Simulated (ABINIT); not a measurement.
Related calculations, starting from AlN (F-43m).

The structure is cubic, space group F-43m (No. 216). Conventional cell: a = 4.368 Å, b = 4.368 Å, c = 4.368 Å, α = 90.00°, β = 90.00°, γ = 90.00°. Nearest to Al lie 4 N at 1.89 Å. N has 4 Al at 1.89 Å nearest. Farther neighbours and most contacts between anions are not listed.

```xyz
2
Lattice="0.0000 2.1840 2.1840 2.1840 0.0000 2.1840 2.1840 2.1840 0.0000" Properties=species:S:1:pos:R:3 pbc="T T T"
Al    0.0000    0.0000    0.0000
N     3.2760    3.2760    3.2760
```

The cell and positions are those that the Materials Project relaxed with its own functionals (PBE, PBE+U or r2SCAN), kept fixed. This is not the form that AlN usually takes at ambient conditions.

G0W0 on LDA (6×6×6 mesh, Godby-Needs plasmon pole), bands and screening cutoff raised together. Program: ABINIT 10.8.3.

| run | 1000 / bands | G0W0 gap (eV) |
| --- | --- | --- |
| 532 bands, screening to 598.7 eV | 1.88 | 4.910 |
| 368 bands, screening to 466.9 eV | 2.717 | 4.894 |
| 163 bands, screening to 269.4 eV | 6.135 | 4.805 |
| 108 bands, screening to 203.5 eV | 9.259 | 4.741 |
| 70 bands, screening to 149.7 eV | 14.29 | 4.620 |

Question: Fit the values against 1000 / bands by a straight line and predict the withheld run, 249 bands, screening to 359.2 eV (1000 / bands = 4.016). How good is the prediction?

Least squares: the means are x = 6.855 and y = 4.794 eV; Σ(x − x̄)(y − ȳ) = -2.419 and Σ(x − x̄)² = 103.4, so the slope is -0.0234.

G0W0: 4.954 −0.0234 x eV, with an r.m.s. residual of 0.003 eV. It predicts 4.860 eV; the run gave 4.862 eV, a miss of +0.002 eV, 1 % of the range of the series. The prediction is good.

The intercept estimates the gap at the basis limit on this mesh.

Limits: not at the basis limit.

Wall times in the study that this comes from, which may hold more runs than are used here (ABINIT, LDA, AlN, 2 atoms, cutoff 36 Ha), all on 8 MPI ranks of Arm Neoverse V2, shared host:

| run | k-mesh | bands | screening cutoff | frequencies | wall time |
| --- | --- | --- | --- | --- | --- |
| SCF | 8×8×8 | – | – | – | 2.7 s |
| states at fixed density | 6×6×6 | 540 | – | – | 7.9 s |
| screening | 6×6×6 | 70 | 5.5 Ha | plasmon pole | 11 s |
| G0W0 self-energy | 6×6×6 | 70 | 5.5 Ha | plasmon pole | 3 s |
| screening | 6×6×6 | 108 | 7.5 Ha | plasmon pole | 18 s |
| G0W0 self-energy | 6×6×6 | 108 | 7.5 Ha | plasmon pole | 6.3 s |
| screening | 6×6×6 | 163 | 9.9 Ha | plasmon pole | 31 s |
| G0W0 self-energy | 6×6×6 | 163 | 9.9 Ha | plasmon pole | 12 s |
| screening | 6×6×6 | 249 | 13.2 Ha | plasmon pole | 71 s |
| G0W0 self-energy | 6×6×6 | 249 | 13.2 Ha | plasmon pole | 51 s |
| screening | 6×6×6 | 368 | 17.2 Ha | plasmon pole | 4.2 min |
| G0W0 self-energy | 6×6×6 | 368 | 17.2 Ha | plasmon pole | 3.1 min |
| screening | 6×6×6 | 532 | 22 Ha | plasmon pole | 8.3 min |
| G0W0 self-energy | 6×6×6 | 532 | 22 Ha | plasmon pole | 7.5 min |

Each time is that of one step. Some steps read the files of earlier runs, which need not all be listed here.

[Paths, hosts, dates, memory and timing lines, banners, echoed tables and standing remarks are left out of the program output.]

[Logs are printed without paths, hosts, clocks, repeated set-up lines and the standing remarks that a program may print on its own settings, such as how far it seeks lower states.]

[Runs of the session that timed out or met a known fault of the program may be left out.]

[Hosts, paths, dates, database ids (printed as entryN), source tags and the programs' standing remarks are cut or masked in the printed files.]

[G0W0 gaps are taken among the corrected bands and points alone; a level outside them can change the order at an edge.]

[Where the unnamed code stands beside ABINIT at settings called matched, ABINIT's density can come from a denser mesh and the files from another edition; pairs whose starting gaps differed by over 0.03 eV were left out, so agreement reads better than it is.]
